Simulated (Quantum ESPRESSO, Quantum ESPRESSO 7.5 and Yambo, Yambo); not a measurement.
# Sb (buckled honeycomb monolayer): one start, several treatments of the self-energy

Aim: compare treatments of exchange, screening and correlation for the gap of Sb (buckled honeycomb monolayer).

Program: Quantum ESPRESSO 7.5 and Yambo 5.3.0. Level of theory: PBE and many-body steps on it, plane waves. Results are calculated unless marked as measured.

**What was measured.**

- Gap 2.21 eV: optical gap from PL emission peak; photoluminescence, 355 nm excitation; monolayer (antimonene on antimony oxide after hydrogen reduction) (“Ultrathin high-κ antimony oxide single crystals”, 2020, pmc:7237679).

### 1. Set-up

The cell holds 2 atoms: 2 Sb. Its edges and angles: a = 4.127 Å, b = 4.127 Å, c = 14.000 Å, α = 90.0°, β = 90.0°, γ = 120.0°. Vacuum lies along c.

Coordinates:

```cif
data_structure
_symmetry_space_group_name_H-M 'P 1'
_symmetry_Int_Tables_number 1
_cell_length_a 4.1272
_cell_length_b 4.1272
_cell_length_c 14.0000
_cell_angle_alpha 90.000
_cell_angle_beta 90.000
_cell_angle_gamma 120.000
_cell_volume 206.53
loop_
_atom_site_label
_atom_site_type_symbol
_atom_site_fract_x
_atom_site_fract_y
_atom_site_fract_z
_atom_site_occupancy
Sb1 Sb 0.33333 0.66667 0.44158 1
Sb2 Sb 0.66667 0.33333 0.55842 1
```

The structure was relaxed with PBE. The runs that relaxed it are not among those shown. Spin-orbit coupling is left out unless a step names it.

### 2. Empty states on the mesh, 6×6×1 mesh, 423 bands

This step: Quantum ESPRESSO 7.5; DFT, PBE, plane waves, norm-conserving pseudopotentials.

The sums over transitions need many empty states on a uniform mesh; this step solves for them.

Input file pw.in:

```
&control
  calculation = 'nscf'
  prefix = 'x'
  outdir = 'o'
  pseudo_dir = 'pseudo'
/
&system
  ibrav = 0
  nat = 2
  ntyp = 1
  ecutwfc = 88.0
  nbnd = 423
  force_symmorphic = .true.
/
&electrons
  conv_thr = 1e-9
  electron_maxstep = 80
  diago_full_acc = .true.
  diago_thr_init = 5e-6
/
ATOMIC_SPECIES
  Sb 121.76 Sb.upf
CELL_PARAMETERS angstrom
  4.1272254436 0.0000000001 0.0000000000
  -2.0636127219 3.5742820813 0.0000000000
  0.0000000000 0.0000000000 14.0000000000
ATOMIC_POSITIONS crystal
  Sb 0.3333333333 0.6666666667 0.4415848827
  Sb 0.6666666667 0.3333333333 0.5584151173
K_POINTS automatic
  6 6 1 0 0 0
```

Run with:

```console
OMP_NUM_THREADS=1 mpirun -n 4 pw.x -nk 4 -in pw.in > pw.out
```

What it wrote:

```text
Program PWSCF v.7.5 starts

     This program is part of the open-source Quantum ESPRESSO suite
     for quantum simulation of materials; please cite
         "P. Giannozzi et al., J. Phys.:Condens. Matter 21 395502 (2009);
         "P. Giannozzi et al., J. Phys.:Condens. Matter 29 465901 (2017);
         "P. Giannozzi et al., J. Chem. Phys. 152 154105 (2020);
     in publications or presentations arising from this work. More details at

     Atomic positions and unit cell read from directory:
     o/x.save/

     Message from routine setup:
[...]
22.7203  23.9099  24.0660  24.0912  24.2881  24.3844  24.5677  24.9474
     [... 41 further rows ...]
    87.2322  87.2680  87.2742  87.5809  87.5935  87.7113  88.1086  88.1665
    88.2854  88.5800  88.7705  88.8269  89.0644  89.1486  89.3537

          k = 0.0000-0.5774 0.0000 ( 19432 PWs)   bands (ev):

     [... further k-points ...]

     highest occupied, lowest unoccupied level (ev):    -0.0917    1.2219

     XML data file, pseudopotentials, collected wavefunctions

=------------------------------------------------------------------------------=
   JOB DONE.
=------------------------------------------------------------------------------=
```

Run time: 3.6 min. Hardware: 4 MPI ranks of Arm Neoverse V2, shared host; peak memory 3 GiB; 14 min of CPU time.

Numbers from this step:

```
gap                                                           : 1.314 eV
k of the valence top                                          : 0, 0, 0
k of the conduction bottom                                    : 0, 0.3333, 0
least direct gap                                              : 1.578 eV
k points computed                                             : 7
lowest point of the top converged band, above the valence top : 88.8914 eV
```

On this mesh the gap is 1.314 eV.

The density comes from a self-consistent run that is not shown.

### 3. Conversion and set-up

This step: Yambo 5.3.0; conversion and set-up on PBE, plane waves, norm-conserving pseudopotentials.

The states are converted to the many-body program's format and the q mesh is built.

Run with:

```console
(cd o/x.save; p2y > p2y.log; mv SAVE ../..); yambo > setup.log
```

What it wrote:

```text
 Yambo, version 5.3.0

 [02] CORE Variables Setup
 =========================

  [02.01] Unit cells
  ==================

  Cell kind             :  HCP
  Atoms in the cell     :  Sb
  number of Sb atoms    :  2

  List of atomic masses
  Mass of Sb    :  121.7600

  List of atomic coordinates    : [cc]
  Sb1       : -0.51595E-09   4.5029       11.683      order 1
  Sb2       :   3.89966   2.25147  14.77352  order 2

  Alat factors          :   7.79933   6.75441  26.45617 [a.u.]
  Direct lattice volume :   1393.71    [a.u.]
  Direct lattice vectors:  A[ 1 ]  A[ 2 ]  A[ 3 ]
[...]
BZ  Q-points                                      :   36

 K/Q-points units:
 rlu = crystal or reduced units; cc = cartesian coordinates; iku = interal k-units

 Q [1]          [rlu]:  0.000000  0.000000  0.000000
 Q [2]          [rlu]: -0.42332E-17  0.16667       0.0000
 Q [3]          [rlu]: -0.84664E-17  0.33333       0.0000
 Q [4]          [rlu]:  0.12700E-16 -0.50000       0.0000
 Q [5]          [rlu]:  0.166667  0.166667  0.000000
 Q [6]          [rlu]:  0.166667  0.333333  0.000000
 Q [7]          [rlu]:  0.333333  0.333333  0.000000

  [03.01] X indexes
  =================

   [03.01.01] Sigma indexes
   ========================

 [06] Game Over & Game summary
```

### 4. G0W0, Godby-Needs plasmon pole

Now the one-shot GW correction: screening in the RPA, then the self-energy of the levels asked for.

This step: G0W0 on PBE, plane waves, norm-conserving pseudopotentials.

Input file gw2.in:

```
HF_and_locXC
gw0
dyson
ppa
em1d
rim_cut
rim_w
RandQpts= 3000000
RandGvec= 100 RL
CUTGeo= "slab z"
RandGvecW= 9 RL
EXXRLvcs= 88 Ry
VXCRLvcs= 352 Ry
Chimod= "HARTREE"
% BndsRnXp
 1 | 209 |
%
NGsBlkXp= 10.5 Ry
% LongDrXp
 1 | 1 | 0 |
%
% GbndRnge
 1 | 209 |
%
DysSolver= "n"
ExtendOut
PPAPntXp= 27.21138 eV
% QPkrange
 1 | 1 | 22 | 25 |
 3 | 3 | 22 | 25 |
%
```

Run with:

```console
OMP_NUM_THREADS=1 mpirun -n 4 yambo -F gw2.in -J gw2 -C gw2 > gw2.log
```

What it wrote:

```text
 Yambo, version 5.3.0

 [02] CORE Variables Setup
 =========================

  [... cell, symmetries and grids as in the set-up ...]

  [02.05] Energies & Occupations
  ==============================

  [X] === General ===
  [X] Electronic Temperature                        :  0.000000  0.000000 [eV K]
  [X] Bosonic    Temperature                        :  0.000000  0.000000 [eV K]
  [X] Finite Temperature mode                       : no
  [X] El. density                                   :  0.22273E+24 [cm-3]
  [X] Fermi Level                                   : -0.091652 [eV]

  [X] === Gaps and Widths ===
  [X] Conduction Band Min                           :  1.313505 [eV]
  [X] Valence Band Max                              :  0.000000 [eV]
  [X] Filled Bands                                  :  23
  [X] Empty Bands                                   :    24   423
  [X] Direct Gap                                    :  1.577658 [eV]
  [X] Direct Gap localized at k                     :  1
  [X] Indirect Gap                                  :  1.313505 [eV]
  [X] Indirect Gap between kpts                     :  1  3
  [X] Last valence band width                       :  1.770320 [eV]
  [X] 1st conduction band width                     :  0.892837 [eV]

 [03] Transferred momenta grid and indexing
 ==========================================

 IBZ Q-points                                      :   7
 BZ  Q-points                                      :   36

 K/Q-points units:
 rlu = crystal or reduced units; cc = cartesian coordinates; iku = interal k-units

 Q [1]          [rlu]:  0.000000  0.000000  0.000000
 Q [2]          [rlu]: -0.42332E-17  0.16667       0.0000
 Q [3]          [rlu]: -0.84664E-17  0.33333       0.0000
 Q [4]          [rlu]:  0.12700E-16 -0.50000       0.0000
 Q [5]          [rlu]:  0.166667  0.166667  0.000000
 Q [6]          [rlu]:  0.166667  0.333333  0.000000
 Q [7]          [rlu]:  0.333333  0.333333  0.000000

 [04] Coloumb potential Random Integration (RIM)
 ===============================================

 Performing RIM of v_slab

  [04.01] RIM initialization
  ==========================

  * Diagonal components only detected *

  8 x (sBL volume)        :  0.039551 [a.u.]
  sBZ random points       :  3000000
  Points outside the sBZ  :  24000829
  RL volume               :  0.177979 [a.u.]
  Integrated volume       :  0.177973 [a.u.]

  [04.02] RIM integrals
  =====================

  Gamma point sphere radius             :  0.036404 [a.u.]
  Points outside the sphere             :  2398884
  [Int_sBZ(q=0) 1/q^2]*(Vol_sBZ)^(-1/3) =:  7.385819
                                 should be <:  7.795600

  Summary of Coulomb integrals for non-metallic bands |Q|[au] RIM/Bare

  Q [1] 0.100000E-4 0.947434 * Q [2] 0.155039 0.953725
  Q [5] 0.268535 1.010255 * Q [3] 0.310078 1.014225
  Q [6] 0.410195 1.014662 * Q [4] 0.465117 1.013136
  Q [7] 0.537071 1.010659
  Non-periodic chartesian directions : none
  Optical renormalization            :  26.45617 [au]
  Polarizability dimension           : length

 [05] Coloumb potential CutOffslab
 =================================

 Cut directionsZ
 Slab Cutoff:Z
 Symmetry test passed : yes

 [06] Dipoles
 ============

  [06.01] Setup: observables and procedures
  =========================================

 [07] Dynamic Dielectric Matrix (PPA)
 ====================================

 [WR./gw2//ndb.pp]---------------------------------------------------------------
  Brillouin Zone Q/K grids (IBZ/BZ)                :    7   36    7   36
  RL vectors                                       :  22895 [WF]
  Coulomb cutoff potential                         : slab z
  Electronic Temperature                           :  0.000000 [K]
  Bosonic    Temperature                           :  0.000000 [K]
  PPA    diel. fun.  energies                      : Perdew, Burke & Ernzerhof(X)+Perdew, Burke & Ernzerhof(C)
  wavefunctions                                    : Perdew, Burke & Ernzerhof(X)+Perdew, Burke & Ernzerhof(C)
[...]
Field direction                                  :  0.707107E-5  0.707107E-5   0.00000
  BZ energy Double Grid                            : no
  BZ energy DbGd points                            : 0
  BZ Q point size factor                           : -1.000000
  X Optical Averaged directions                    : none

 [08] Local Exchange-Correlation + Non-Local Fock
 ================================================

 [VXC] Plane waves :  155503
 [EXS] Plane waves :  19465

 QP @ state[ 1 ] K range:  1  1
 QP @ state[ 1 ] b range:  22  25
 QP @ state[ 2 ] K range:  3  3
 QP @ state[ 2 ] b range:  22  25

 [xc] Functional : Perdew, Burke & Ernzerhof(X)+Perdew, Burke & Ernzerhof(C)
 [xc] LIBXC used to calculate xc functional
  PP Number of Atomic Species                      :  1
  NLCC RL compoments                               :  155503
  PP Number of Atomic Species                      :  1
  NLCC RL compoments                               :  155503

 [xc] E_xc :  -38.17778 [Ha]
      E_xc :  -76.35556 [Ry]

  Local XC kind (lXC) : Perdew, Burke & Ernzerhof(X)+Perdew, Burke & Ernzerhof(C)
  Non-Local XC kind (nlXC) : Hartree-Fock

  Corrections @ K [1] :  [eV]
 <22|nlXC|22> = -13.64657  0.52505E-17 <22|lXC|22> = -12.65901 -0.37763E-15
 <23|nlXC|23> = -13.64660  0.11172E-16 <23|lXC|23> = -12.65901  0.34713E-30
 <24|nlXC|24> = -7.883613  0.11032E-17 <24|lXC|24> = -11.39975  0.13137E-27
 <25|nlXC|25> = -8.017834  0.37755E-17 <25|lXC|25> = -11.90640  0.94408E-16

  Corrections @ K [3] :  [eV]
 <22|nlXC|22> = -13.63642 -0.86479E-17 <22|lXC|22> = -12.00916 -0.18882E-15
 <23|nlXC|23> = -12.91722 -0.10518E-16 <23|lXC|23> = -11.31001 -0.70806E-16
 <24|nlXC|24> = -6.822172 -0.12816E-17 <24|lXC|24> = -9.888872  0.70806E-16
 <25|nlXC|25> = -6.050009  0.39369E-18 <25|lXC|25> = -9.865942 -0.34527E-24

 [09] Dyson equation: Newton solver
 ==================================

  [09.01] RIM-W interpolation
  ===========================

  [WARNING] RIM-W works only for 2D semiconductors with slab cutoff
  Found compatible q grid: 2D
  q_min[ 1 ]:  0.16667      0.25476E-11   0.0000     [rlu]
   0.166667  0.083333  0.000000 [iku]
  q_min[ 2 ]:  0.42332E-17  0.16667       0.0000     [rlu]
  -0.46629E-11  0.16667       0.0000     [iku]
  G-vectors :  13
  G-vectors loaded:  139
  Number of interpolated frequencies:  2

  Evaluating coefficients q = 0
  Evaluating coefficients q = 0

  [09.02] RIM-W integrals
  =======================

  8 x (sBL volume)        :  0.039551 [a.u.]
  sBZ random points       :  3000000
  Points outside the sBZ  :  24000829
  RL volume               :  0.177979 [a.u.]
  Integrated volume       :  0.177973 [a.u.]

  [09.03] RIM integrals
  =====================

  Comparison between head Wc = W - v averages: < Wc > [au] RIM-W/RIM

   < -Wc [Q = 1] > 0.346208E-1 0.530719E-4 * < -Wc [Q = 2] > 0.005612 0.005461
   < -Wc [Q = 3] > 0.001112 0.001091 * < -Wc [Q = 4] > 0.381145E-3 0.376978E-3
   < -Wc [Q = 5] > 0.001609 0.001578 * < -Wc [Q = 6] > 0.544228E-3 0.539014E-3
   < -Wc [Q = 7] > 0.256962E-3 0.255343E-3

  Comparison between head Wc = W - v averages: < Wc > [au] RIM-W/RIM

   < -Wc [G = 1,G`=0] > 0.346208E-1 0.530719E-4 * < -Wc [G = 2,G`=0] >-0.001569 0.000000
   < -Wc [G = 3,G`=0] >-0.001569 0.000000 * < -Wc [G = 4,G`=0] > 0.192759E-4  0.00000
   < -Wc [G = 5,G`=0] > 0.192617E-4  0.00000 * < -Wc [G = 6,G`=0] > 0.699463E-4  0.00000
   < -Wc [G = 7,G`=0] > 0.699632E-4  0.00000 * < -Wc [G = 8,G`=0] >-0.465338E-5  0.00000
   < -Wc [G = 9,G`=0] >-0.508657E-5  0.00000 * < -Wc [G = 10,G`=0] >-0.463970E-5  0.00000
   < -Wc [G = 11,G`=0] >-0.483188E-5  0.00000 * < -Wc [G = 12,G`=0] >-0.505262E-5  0.00000
   < -Wc [G = 13,G`=0] >-0.480935E-5  0.00000

 [10] G0W0 (W PPA)
 =================

 [  GW  ] Bands range     :    1  209
 [GW/PPA] G damping       :  0.100000 [eV]

 QP @ state[ 1 ] K range:  1  1
 QP @ state[ 1 ] b range:  22  25
 QP @ state[ 2 ] K range:  3  3
 QP @ state[ 2 ] b range:  22  25

  Sc/G bands                                       :    1  209
  Sc/G damping                                     :  0.100000 ev
  Sc bands terminator                              : no
  Sx RL components                                 :  19465

  QP @ state[ 1 ] K range                          :  1  1
  QP @ state[ 1 ] b range                          :  22  25
  QP @ state[ 2 ] K range                          :  3  3
  QP @ state[ 2 ] b range                          :  22  25
  GF energies kind                                 : Perdew, Burke & Ernzerhof(X)+Perdew, Burke & Ernzerhof(C)
  GF WF`s kind                                     : Perdew, Burke & Ernzerhof(X)+Perdew, Burke & Ernzerhof(C)
  Xs energies kind                                 : Perdew, Burke & Ernzerhof(X)+Perdew, Burke & Ernzerhof(C)
  Xs WF`s kind                                     : Perdew, Burke & Ernzerhof(X)+Perdew, Burke & Ernzerhof(C)

 [14] Game Over & Game summary
```

Numbers from this step:

| Property | Result |
| --- | --- |
| G0W0 gap on the points computed | 2.157 eV |
| starting gap on the mesh | 1.314 eV |
| k of the valence top | 0, 0, 0 |
| k of the conduction bottom | 0, 0.3333, 0 |
| least direct G0W0 gap on the computed points | 2.627 eV |
| Z at the valence top | 0.7351 |
| Z at the conduction bottom | 0.7404 |

The gap on the mesh goes from 1.31 eV to 2.16 eV, a correction of +0.84 eV.

[end of part 1 of 2]

[Paths, hosts, dates, memory and timing lines, banners, echoed tables and standing remarks are left out of the program output.]

[Logs are printed without paths, hosts, clocks, repeated set-up lines and the standing remarks that a program may print on its own settings, such as how far it seeks lower states.]

[Runs of the session that timed out or met a known fault of the program may be left out.]

[Hosts, paths, dates, database ids (printed as entryN), source tags and the programs' standing remarks are cut or masked in the printed files.]
